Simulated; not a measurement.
# NbC (Niobocarbide, Fm-3m): a volume series of phonon spectra, part 2 of 4

Which modes of NbC (Niobocarbide) drive its thermal expansion?

DFT LDA, scalar-relativistic, plane waves, PAW; PAW set soft_1.

So far. Step 2 (Probe on a coarse mesh): The start is under -8.9 GPa at this level and looks like a metal on this mesh.

### 5. Relaxing to small residual forces and stress

The relaxation is repeated with tighter thresholds on force and stress, since phonons are sensitive to what is left; a change of mesh or smearing in the input moves the cell too.

input.yaml

```yaml
crystal:
  lattice:
    - [0.0, 2.213495201, 2.213495201]
    - [2.213495201, 0.0, 2.213495201]
    - [2.213495201, 2.213495201, 0.0]
  atoms:
    - { symbol: Nb, position: [0.0, 0.0, 0.0] }
    - { symbol: C, position: [0.5, 0.5, 0.5] }
kpoints:
  mp_grid: { grid: [16, 16, 16] }
hamiltonian:
  xc: lda
  pseudopotentials: { kind: paw, paw: { folder: soft_1 }, xc_functional: pbe }
scf:
  occupations: { method: methfessel_paxton, width: 0.2 }
  lower_state_search: "off"
output:
  forces: true
  stress: true
  eigenvalues: true
relax:
  adjacent_minimum: "off"
  f_tol: 0.001
  max_steps: 60
  cell: { stress_tol: 0.01 }
```

Command:

```
$ dft run input.yaml --threads 8 --pin off --max-ram 16384MiB --backend cpu --events-out ev --progress --plain --runs-dir out
```

Numbers of over 12 decimals in the logs are rounded to 6 here.

The log of the run:

```text
[...]
Crystal: 2 atoms, lattice volume = 21.690 Å³
Basis set: ecut = 420 eV, 411 PW (Γ)
Bands: 13, of which v1, the nominal top of the filled ones, is band 9 counted from 1 (8 counted from 0)
Symmetry: 48 space group operations
[...]
k-points: 145 of 4096
[...]
k-point 144: bands = [... 5 lower, 14.3873, 14.7025, 14.7025, 20.7203, 20.7203, 22.5300, 24.5490, 24.8900, ... 4 higher]
--- Relaxed structure (2 steps of the walk, 2 accepted, 1 SCFs on fresh bases) ---
[...]
cell:  # Å, volume = 21.6888 Å³
    - [0, 2.213445, 2.213445]
    - [2.213445, 0, 2.213445]
    - [2.213445, 2.213445, 0]
  atoms:
    - { symbol: Nb, position: [0, 0, 0] }
    - { symbol: C, position: [0.5, 0.5, 0.5] }
[key lines of the parts left out:]
SCF converged after 4 iterations
Free energy (F): -4686.866818 eV
Fermi energy:    19.119379 eV
P = ⅓ Tr σ = 0.0073 GPa (0.073 kbar)
```

The job ended after 1.8 s (8 threads of Arm Neoverse V1, shared host; peak memory 0.36 GiB; 11 s of CPU time).

Little changed from the start: no atom moved by 0.005 Å and no cell edge by 0.1 %.

This step gave:

| Item | Value |
| --- | --- |
| pressure | 0.007289 GPa |
| volume per atom | 10.84 Å³/atom |

The residual pressure is 0.0073 GPa, small enough for phonons.

### 6. Phonons, V/V0 1

The same q-mesh and k-mesh are kept at every volume, so that much of their error can cancel in the differences.

input.yaml, the sections that differ from step 5:

```yaml
crystal:
  lattice:
    - [0.0, 2.2134451452, 2.2134451452]
    - [2.2134451452, 0.0, 2.2134451452]
    - [2.2134451452, 2.2134451452, 0.0]
  atoms:
    - { symbol: Nb, position: [0.0, 0.0, 0.0] }
    - { symbol: C, position: [0.5, 0.5, 0.5] }
output:
  eigenvalues: true
phonons:
  method: dfpt
  qmesh: [4, 4, 4]
  temperatures: { t_max: 1000, t_step: 50 }
  qpath:
    path:
      - [[0.0, 0.0, 0.0], [0.5, 0.0, 0.5], [0.625, 0.25, 0.625]]
      - [[0.375, 0.375, 0.75], [0.0, 0.0, 0.0], [0.5, 0.5, 0.5], [0.5, 0.25, 0.75], [0.5, 0.0, 0.5]]
    npoints: 10
# kpoints, hamiltonian, scf: as in step 5
# relax: removed
```

The log of the run:

```text
[...]
Crystal: 2 atoms, lattice volume = 21.689 Å³
Basis set: ecut = 420 eV, 411 PW (Γ), exchange–correlation on 48×48×48 points (8 copies of the dense FFT grid, shifted against one another)
Bands: 13, of which v1, the nominal top of the filled ones, is band 9 counted from 1 (8 counted from 0)
Symmetry: 48 space group operations
k-points: 145 of 4096
[...]
SCF iter   1: F=—  HF=-4689.125392 eV  |F-HF|=—  |Δ(HF+E_count)|=         —  Δρ=1.68e-1  dr2=8.71e0  ethr=3.10e-3  ⟨swp⟩=5.0  Hψ=20244  notcnv=0  defer=1
[...]
SCF iter   9: F=-4686.866818 eV  HF=-4686.866818 eV  |F-HF|=3.64e-12  |Δ(HF+E_count)|=  1.82e-12  S|Δr|=    0.00e0  Δρ=1.16e-7  dr2=4.10e-12  ethr=1.00e-12  ⟨swp⟩=10.4  Hψ=12355  notcnv=0
SCF 1 converged in 9 iterations: F = -4686.866818 eV  dr2 = 4.10e-12
[...]
phonons: the bands overlap, so this run is a metal and interpolates without the dipole-dipole term. If the crystal is really an insulator or semiconductor, its LO-TO splitting is missing
NSCF: frozen V_eff on 145 k-points
[...]
DFPT response loops at q = (0, 0, 0) (fractional): preconditioner auto → Kerker (q_TF=auto, 2.620 Å⁻¹) (partly filled bands, converged f_vac=0.000); β = 1.00, the filter's whole step (`scf.mixing.beta` (0.50) is not read by the response loops under this deck's `scf.mixing.preconditioner`; to damp them name `kerker` or `kerker_dos`, under which they read `scf.mixing.beta`, and type it under 1.00, their step now; both keys bind the ground state too); Broyden in place of MSR1
[...]
SCF converged after 9 iterations
[...]
Free energy (F): -4686.866818 eV
[...]
Internal energy: -4686.866613 eV  (E = F + TS)
E sigma→0 (E₀):  -4686.866767 eV
Entropy (-TS):   -0.000205 eV (-0.103 meV/atom)
Fermi energy:    19.119378 eV
[...]
--- Band table (eV; the first three rows and the last of 145) ---
  k-point 0: bands = [... 5 lower, 17.7537, 17.7537, 17.7537, 18.9015, 18.9015, 18.9015, 19.5144, 19.5144, ... 4 higher]
  k-point 1: bands = [... 5 lower, 17.2885, 17.5909, 17.5909, 18.3031, 18.3031, 19.1765, 20.4791, 20.4791, ... 4 higher]
  k-point 2: bands = [... 5 lower, 16.3973, 16.7940, 16.7940, 18.3729, 18.3729, 19.5700, 21.8054, 21.8054, ... 4 higher]
  k-point 144: bands = [... 5 lower, 14.3873, 14.7025, 14.7025, 20.7203, 20.7203, 22.5300, 24.5490, 24.8900, ... 4 higher]
--- Phonons (Γ-DFPT): 2 representative perturbations + reference (Σ response iterations 6) ---
  ASR residual: 8.579e-5 → 0.000e0 eV/Å²; symmetrization residual: 1.154e-6 eV/Å²
  ASR residual per site (eV/Å²): 8.58e-5 2.11e-5
  Γ frequencies (cm⁻¹): 0.00 0.00 0.00 554.57 554.57 554.57
--- Phonons (arbitrary-q DFPT): 8 irreducible q on the 4×4×4 mesh ---
  q = [0.0000, 0.0000, 0.0000] (star 1, of the zone-centre solve; hermiticity 1.92e-7, symmetrization 7.34e-14): -0.00 0.00 0.00 554.57 554.57 554.57
  q = [0.0000, 0.0000, 0.2500] (star 8, 2 solved perturbations on 2176 of 4096 k-point pairs; hermiticity 1.04e-7, symmetrization 3.42e-14): 147.03 147.03 225.93 580.47 580.47 631.32
[...]
q = [0.0000, 0.2500, 0.2500] (star 6, 4 solved perturbations in 3616 linear systems a pass and spin channel, the states on 1160 of 4096 k-point pairs; hermiticity 1.70e-7, symmetrization 1.62e-14): 158.60 158.60 209.22 555.30 555.30 639.24
[...]
sum rule: each row above includes the acoustic sum rule's correction from the zone centre's row sums; it moved no ω² by more than (0.69 cm⁻¹)²
  mesh force constants: q→R imaginary residual 3.01e-18; ASR residual 8.579e-5 → 0.000e0 eV/Å²; symmetrization residual 1.066e-14 eV/Å²
  interpolated dispersion: 62 rows × 6 modes
  density of states and harmonic sums: on the 24×24×24 q-mesh, interpolated from the force constants of a 4×4×4 supercell (no non-analytic term)
  largest difference from the sums on the solved wave vectors: F 8.03e-3 eV, S 1.21e-5 and C_V 4.02e-6 eV/K
  zero-point energy: 0.146244 eV/cell   skipped modes (ω ≤ 0): 3   left out of the sums: 3.62e-5 of the cell's modes: C_V's classical limit lies that fraction below 3 k_B per atom; for a crystal, a wire or a layer, F and S can be off by more, and a phonons.interpolated_qmesh denser along its periods is the remedy for the sampling
```

The job ended after 2.3 min (8 threads; peak memory 3.2 GiB; 17 min of CPU time).

Numbers from this step:

| Item | Value |
| --- | --- |
| Γ frequencies | 0, 0, 0, 554.6, 554.6, 554.6 cm⁻¹ (negative: imaginary) |
| lowest frequency on the path | 0 cm⁻¹ |
| zero-point energy | 0.1462 eV/cell |
| point group | m-3m |
| highest frequency | 665.0 cm⁻¹ |
| Debye temperature from the second moment | 824 K |

No LO-TO term. Phonon branches along the path, in cm⁻¹:

| point | branch 1 | branch 2 | branch 3 | branch 4 | branch 5 | branch 6 |
| --- | --- | --- | --- | --- | --- | --- |
| Γ | 0 | 0 | 0 | 555 | 555 | 555 |
| halfway | 159 | 159 | 209 | 555 | 555 | 639 |
| X | 211 | 211 | 247 | 570 | 570 | 605 |
| halfway | 209 | 225 | 245 | 574 | 581 | 595 |
| U | 193 | 232 | 238 | 573 | 586 | 605 |
| jump to K | 193 | 232 | 238 | 573 | 586 | 605 |
| halfway | 148 | 176 | 205 | 559 | 596 | 641 |
| Γ | 0 | 0 | 0 | 555 | 555 | 555 |
| halfway | 147 | 147 | 226 | 580 | 580 | 631 |
| L | 116 | 116 | 157 | 606 | 606 | 665 |
| halfway | 164 | 189 | 219 | 589 | 591 | 632 |
| W | 193 | 231 | 231 | 564 | 564 | 613 |
| halfway | 210 | 226 | 242 | 568 | 587 | 593 |
| X | 211 | 211 | 247 | 570 | 570 | 605 |

The phonon branches as a text plot (rows in cm⁻¹):

```
    651 |      **            ****            *********
    623 |    **  ***       **    *         **         ******
    596 |  **       *****************     *  ***********    *****
    568 |*******************   **************           *********
    540 |                   ***
    513 |
    485 |
    457 |
    429 |
    402 |
    374 |
    346 |
    319 |
    291 |
    263 |
    236 |        ***********                **         **********
    208 |    ************* **** **         *  *      ****  ******
    180 |   *   *         ** **** **      *    **  ********
    152 |      *            ******  *       ***  ** ***
    125 |  * **                   **     * *   *****
     97 |   *                       *     *
     69 | **                         *  **
     42 | *                          *  *
     14 |*                            **
         Γ           X  U|K            Γ         L        W     X
```

Tetrahedra on 24 24 24, mean over bins of 10 cm⁻¹. The phonon density of states by wavenumber; read off at these points:

| wavenumber (cm⁻¹) | phonon density of states (1/cm⁻¹/cell) |
| --- | --- |
| 5 | 0 |
| 25 | 3.0e-5 |
| 45 | 1.7e-4 |
| 55 | 2.6e-4 |
| 75 | 5.6e-4 |
| 95 | 0.00108 |
| 115 | 0.00218 |
| 125 | 0.00488 |
| 145 | 0.0191 |
| 165 | 0.0221 |
| 185 | 0.0250 |
| 205 | 0.0337 |
| 215 | 0.0388 |
| 235 | 0.0232 |
| 255 | 0 |
| 275 | 0 |
| 295 | 0 |
| 305 | 0 |
| 325 | 0 |
| 345 | 0 |
| 365 | 0 |
| 375 | 0 |
| 395 | 0 |
| 415 | 0 |
| 435 | 0 |
| 455 | 0 |
| 465 | 0 |
| 485 | 0 |
| 505 | 0 |
| 525 | 0 |
| 545 | 0 |
| 555 | 0.0171 |
| 565 | 0.0498 |
| 575 | 0.0393 |
| 595 | 0.0378 |
| 615 | 0.0158 |
| 625 | 0.0171 |
| 635 | 0.0230 |
| 645 | 0.0194 |
| 665 | 0.00107 |

Harmonic. Thermo, by row:

| T (K) | F_vib (meV/atom) | S (J/mol-atom/K) | C_V (J/mol-atom/K) |
| --- | --- | --- | --- |
| 0 | 73.12 | 0 | 0 |
| 50 | 73.07 | 0.501 | 1.854 |
| 100 | 72.11 | 3.488 | 7.113 |
| 150 | 69.36 | 7.109 | 10.85 |
| 200 | 64.75 | 10.66 | 13.91 |
| 250 | 58.34 | 14.04 | 16.35 |
| 300 | 50.24 | 17.19 | 18.2 |
| 350 | 40.57 | 20.11 | 19.57 |
| 400 | 29.44 | 22.79 | 20.6 |
| 450 | 16.98 | 25.27 | 21.38 |
| 500 | 3.29 | 27.55 | 21.97 |
| 550 | -11.54 | 29.66 | 22.43 |
| 600 | -27.43 | 31.63 | 22.8 |
| 650 | -44.31 | 33.47 | 23.09 |
| 700 | -62.1 | 35.19 | 23.33 |
| 750 | -80.76 | 36.81 | 23.52 |
| 800 | -100.2 | 38.33 | 23.69 |
| 850 | -120.5 | 39.77 | 23.82 |
| 900 | -141.4 | 41.14 | 23.94 |
| 950 | -163.1 | 42.43 | 24.04 |
| 1000 | -185.4 | 43.67 | 24.12 |

The modes has structure finer than the step of the table below, so its rows give means over 20 cm⁻¹, whole bins alone (the curve runs from -10 to 695 cm⁻¹). Peaks (cm⁻¹: height): C 566.3: 0.0440, 601.7: 0.0407, 637.2: 0.0229; Nb 211.6: 0.0371.

Phonopy on the run's constants, 21x21x21 mesh, Gaussian sigma 5.0 cm⁻¹. The modes by wavenumber; means over each step; values in 1/cm⁻¹/cell:

| wavenumber (cm⁻¹) | C | Nb |
| --- | --- | --- |
| 0 | 0 | 1.3e-5 |
| 20 | 1.2e-6 | 9.9e-6 |
| 40 | 1.9e-5 | 1.4e-4 |
| 60 | 4.3e-5 | 3.6e-4 |
| 80 | 6.6e-5 | 5.7e-4 |
| 100 | 1.2e-4 | 0.00117 |
| 120 | 2.1e-4 | 0.00369 |
| 140 | 3.6e-4 | 0.0136 |
| 160 | 4.4e-4 | 0.0227 |
| 180 | 3.7e-4 | 0.0234 |
| 200 | 5.0e-4 | 0.0293 |
| 220 | 6.6e-4 | 0.0351 |
| 240 | 2.4e-4 | 0.0163 |
| 260 | 5.6e-6 | 6.0e-4 |
| 280 | 0 | 0 |
| 300 | 0 | 0 |
| 320 | 0 | 0 |
| 340 | 0 | 0 |
| 360 | 0 | 0 |
| 380 | 0 | 0 |
| 400 | 0 | 0 |
| 420 | 0 | 0 |
| 440 | 0 | 0 |
| 460 | 0 | 0 |
| 480 | 0 | 0 |
| 500 | 0 | 0 |
| 520 | 0 | 0 |
| 540 | 0.00110 | 6.9e-5 |
| 560 | 0.0302 | 0.00158 |
| 580 | 0.0365 | 9.1e-4 |
| 600 | 0.0362 | 3.2e-4 |
| 620 | 0.0183 | 1.1e-4 |
| 640 | 0.0197 | 6.0e-5 |
| 660 | 0.00477 | 7.4e-6 |
| 680 | 7.7e-5 | 0 |

No LO-TO term. Modes at Γ, with each element's share of the kinetic energy:

| mode | frequency (cm⁻¹) | symmetry | Nb % | C % |
| --- | --- | --- | --- | --- |
| 1 | 0.0 | T1u | 89 | 11 |
| 2 | 0.0 | T1u | 89 | 11 |
| 3 | 0.0 | T1u | 89 | 11 |
| 4 | 554.6 | T1u | 11 | 89 |
| 5 | 554.6 | T1u | 11 | 89 |
| 6 | 554.6 | T1u | 11 | 89 |

Displacements in mode 6 (554.6 cm⁻¹), the largest set to 1:
```
Nb1  0.00  0.00 -0.13
C2   0.00 -0.03  1.00
```

No mode is imaginary beyond numerical noise at the solved wavevectors.

### 7. Single point at a scaled cell, V/V0 1.015

Symmetry fixes every atom, so a single point at the scaled cell gives the energy and pressure of this member.

The cell differs from the one that the last finished run ended in (a 3.130 → 3.146 Å, b 3.130 → 3.146 Å, c 3.130 → 3.146 Å).

input.yaml, the sections that differ from step 6:

```yaml
crystal:
  lattice:
    - [0.0, 2.2244574914, 2.2244574914]
    - [2.2244574914, 0.0, 2.2244574914]
    - [2.2244574914, 2.2244574914, 0.0]
  atoms:
    - { symbol: Nb, position: [0.0, 0.0, 0.0] }
    - { symbol: C, position: [0.5, 0.5, 0.5] }
output:
  forces: true
  stress: true
  eigenvalues: true
# kpoints, hamiltonian, scf: as in step 6
# phonons: removed
```

The log of the run:

```text
[...]
Crystal: 2 atoms, lattice volume = 22.014 Å³
Basis set: ecut = 420 eV, 411 PW (Γ)
Bands: 13, of which v1, the nominal top of the filled ones, is band 9 counted from 1 (8 counted from 0)
Symmetry: 48 space group operations
[...]
k-points: 145 of 4096
[...]
SCF iter   1: F=—  HF=-4689.113205 eV  |F-HF|=—  |Δ(HF+E_count)|=         —  Δρ=1.66e-1  dr2=8.74e0  ethr=3.10e-3  ⟨swp⟩=5.0  Hψ=9036  notcnv=0
[...]
SCF iter   7: F=-4686.861893 eV  HF=-4686.861893 eV  |F-HF|=1.93e-10  |Δ(HF+E_count)|=   2.10e-8  S|Δr|=    0.00e0  Δρ=4.23e-6  dr2=1.70e-9  ethr=5.88e-10  ⟨swp⟩=7.9  Hψ=11084  notcnv=0
SCF 1 converged in 7 iterations: F = -4686.861893 eV  dr2 = 1.70e-9
[...]
SCF converged after 7 iterations
[...]
Free energy (F): -4686.861893 eV
[...]
Internal energy: -4686.861694 eV  (E = F + TS)
E sigma→0 (E₀):  -4686.861844 eV
Entropy (-TS):   -0.000199 eV (-0.099 meV/atom)
Fermi energy:    18.802117 eV
[...]
--- Stress (GPa, compression-positive) ---
       -4.804124      -0.000000       0.000000
       -0.000000      -4.804124      -0.000000
        0.000000      -0.000000      -4.804124
  P = ⅓ Tr σ = -4.8041 GPa (-48.041 kbar)
--- Band table (eV; the first three rows and the last of 145) ---
  k-point 0: bands = [... 5 lower, 17.4629, 17.4629, 17.4629, 18.5969, 18.5969, 18.5969, 19.1837, 19.1837, ... 4 higher]
  k-point 1: bands = [... 5 lower, 17.0038, 17.3016, 17.3016, 18.0020, 18.0020, 18.8655, 20.1394, 20.1394, ... 4 higher]
  k-point 2: bands = [... 5 lower, 16.1213, 16.5148, 16.5148, 18.0703, 18.0703, 19.2502, 21.4451, 21.4451, ... 4 higher]
  k-point 144: bands = [... 5 lower, 14.1315, 14.4217, 14.4217, 20.3740, 20.3740, 22.1306, 24.1139, 24.4215, ... 4 higher]
```

The job ended after 1.3 s (8 threads; peak memory 0.34 GiB; 4.5 s of CPU time).

This step gave:

| Item | Value |
| --- | --- |
| pressure | -4.804 GPa |
| volume per atom | 11.01 Å³/atom |

The run ends at a pressure of -4.80 GPa.

### 8. Lattice dynamics at this volume, V/V0 1.015

The same q-mesh and k-mesh are kept at every volume, so that much of their error can cancel in the differences.

input.yaml, as its differences from that of step 7:

```diff
@@ -17,4 +17,11 @@
 output:
-  forces: true
-  stress: true
   eigenvalues: true
+phonons:
+  method: dfpt
+  qmesh: [4, 4, 4]
+  temperatures: { t_max: 1000, t_step: 50 }
+  qpath:
+    path:
+      - [[0.0, 0.0, 0.0], [0.5, 0.0, 0.5], [0.625, 0.25, 0.625]]
+      - [[0.375, 0.375, 0.75], [0.0, 0.0, 0.0], [0.5, 0.5, 0.5], [0.5, 0.25, 0.75], [0.5, 0.0, 0.5]]
+    npoints: 10
```

The log of the run:

```text
[...]
Crystal: 2 atoms, lattice volume = 22.014 Å³
Basis set: ecut = 420 eV, 411 PW (Γ), exchange–correlation on 48×48×48 points (8 copies of the dense FFT grid, shifted against one another)
Bands: 13, of which v1, the nominal top of the filled ones, is band 9 counted from 1 (8 counted from 0)
Symmetry: 48 space group operations
k-points: 145 of 4096
[...]
k-point 144: bands = [... 5 lower, 14.1315, 14.4217, 14.4217, 20.3741, 20.3741, 22.1307, 24.1140, 24.4215, ... 4 higher]
[...]
ASR residual: 8.781e-5 → 0.000e0 eV/Å²; symmetrization residual: 1.187e-6 eV/Å²
  ASR residual per site (eV/Å²): 8.78e-5 1.83e-5
  Γ frequencies (cm⁻¹): 0.00 0.00 0.00 538.60 538.60 538.60
--- Phonons (arbitrary-q DFPT): 8 irreducible q on the 4×4×4 mesh ---
[...]
interpolated dispersion: 62 rows × 6 modes
[...]
[key lines of the parts left out:]
SCF converged after 9 iterations
Free energy (F): -4686.861894 eV
Fermi energy:    18.802131 eV
```

It took 2.3 min on 8 threads; peak memory 3.2 GiB.

No LO-TO term. Phonon branches along the path, in cm⁻¹:

| point | branch 1 | branch 2 | branch 3 | branch 4 | branch 5 | branch 6 |
| --- | --- | --- | --- | --- | --- | --- |
| Γ | 0 | 0 | 0 | 539 | 539 | 539 |
| halfway | 157 | 157 | 201 | 540 | 540 | 626 |
| X | 207 | 207 | 240 | 555 | 555 | 592 |
| halfway | 204 | 220 | 239 | 559 | 566 | 582 |
| U | 187 | 226 | 232 | 559 | 572 | 592 |
| jump to K | 187 | 226 | 232 | 559 | 572 | 592 |
| halfway | 142 | 174 | 198 | 544 | 582 | 627 |
| Γ | 0 | 0 | 0 | 539 | 539 | 539 |
| halfway | 142 | 142 | 221 | 566 | 566 | 617 |
| L | 107 | 107 | 148 | 592 | 592 | 652 |
| halfway | 156 | 182 | 212 | 575 | 578 | 619 |
| W | 186 | 226 | 226 | 550 | 550 | 601 |
| halfway | 204 | 222 | 236 | 554 | 573 | 579 |
| X | 207 | 207 | 240 | 555 | 555 | 592 |

The phonon branches as a text plot (rows in cm⁻¹):

```
    639 |      **            ****            *********
    611 |    **  ***       **    *         **         ******
    584 |   *       ****************      *  **********     *****
    557 | **     ***********    ******  *****          **********
    530 |********           ****    *****
    503 |
    475 |
    448 |
    421 |
    394 |
    367 |
    340 |
    312 |
    285 |
    258 |
    231 |        ***********                **         **********
    204 |    ************* *******         *  *      ****   *****
    177 |   *   *         ** **** **      *    *   *********
    149 |      *            ******  *       *** *** ***
    122 |  * **                   **     * *   ** ***
     95 |   *                       *     *      *
     68 | **                         *  **
     41 | *                          *  *
     14 |*                            **
         Γ           X  U|K            Γ         L        W     X
```

No mode is imaginary beyond numerical noise at the solved wavevectors. The highest zone-centre mode (no LO–TO term) moved by -2.9 % for a volume change of +1.5 %.

### 9. A cell at another volume, V/V0 0.985

Symmetry fixes every atom, so a single point at the scaled cell gives the energy and pressure of this member.

The cell differs from the one that the last finished run ended in (a 3.146 → 3.115 Å, b 3.146 → 3.115 Å, c 3.146 → 3.115 Å).

input.yaml, the sections that differ from step 8:

```yaml
crystal:
  lattice:
    - [0.0, 2.2023221176, 2.2023221176]
    - [2.2023221176, 0.0, 2.2023221176]
    - [2.2023221176, 2.2023221176, 0.0]
  atoms:
    - { symbol: Nb, position: [0.0, 0.0, 0.0] }
    - { symbol: C, position: [0.5, 0.5, 0.5] }
output:
  forces: true
  stress: true
  eigenvalues: true
# kpoints, hamiltonian, scf: as in step 8
# phonons: removed
```

The log of the run:

```text
[...]
Crystal: 2 atoms, lattice volume = 21.364 Å³
Basis set: ecut = 420 eV, 411 PW (Γ)
Bands: 13, of which v1, the nominal top of the filled ones, is band 9 counted from 1 (8 counted from 0)
Symmetry: 48 space group operations
[...]
k-points: 145 of 4096
[...]
k-point 0: bands = [... 5 lower, 18.0519, 18.0519, 18.0519, 19.2143, 19.2143, 19.2143, 19.8539, 19.8539, ... 4 higher]
  k-point 1: bands = [... 5 lower, 17.5808, 17.8877, 17.8877, 18.6121, 18.6121, 19.4957, 20.8280, 20.8280, ... 4 higher]
  k-point 2: bands = [... 5 lower, 16.6808, 17.0805, 17.0805, 18.6834, 18.6834, 19.8983, 22.1755, 22.1755, ... 4 higher]
  k-point 144: bands = [... 5 lower, 14.6498, 14.9920, 14.9920, 21.0757, 21.0757, 22.9406, 24.9964, 25.3721, ... 4 higher]
[key lines of the parts left out:]
SCF converged after 7 iterations
Free energy (F): -4686.861605 eV
Fermi energy:    19.445138 eV
P = ⅓ Tr σ = 5.2086 GPa (52.086 kbar)
```

Wall time 0.73 s (8 threads); peak memory 0.34 GiB; 3.9 s of CPU time.

The run ends at a pressure of 5.21 GPa.

(Continued in part 3 of 4.)

[Logs are printed without paths, hosts, clocks, repeated set-up lines and the standing remarks that a program may print on its own settings, such as how far it seeks lower states.]

[Hosts, paths, dates, database ids (printed as entryN), source tags and the programs' standing remarks are cut or masked in the printed files.]

[A step with changed settings may run another functional than the one named; its input shows which.]

[Of the runs on displaced cells, only some may be shown.]
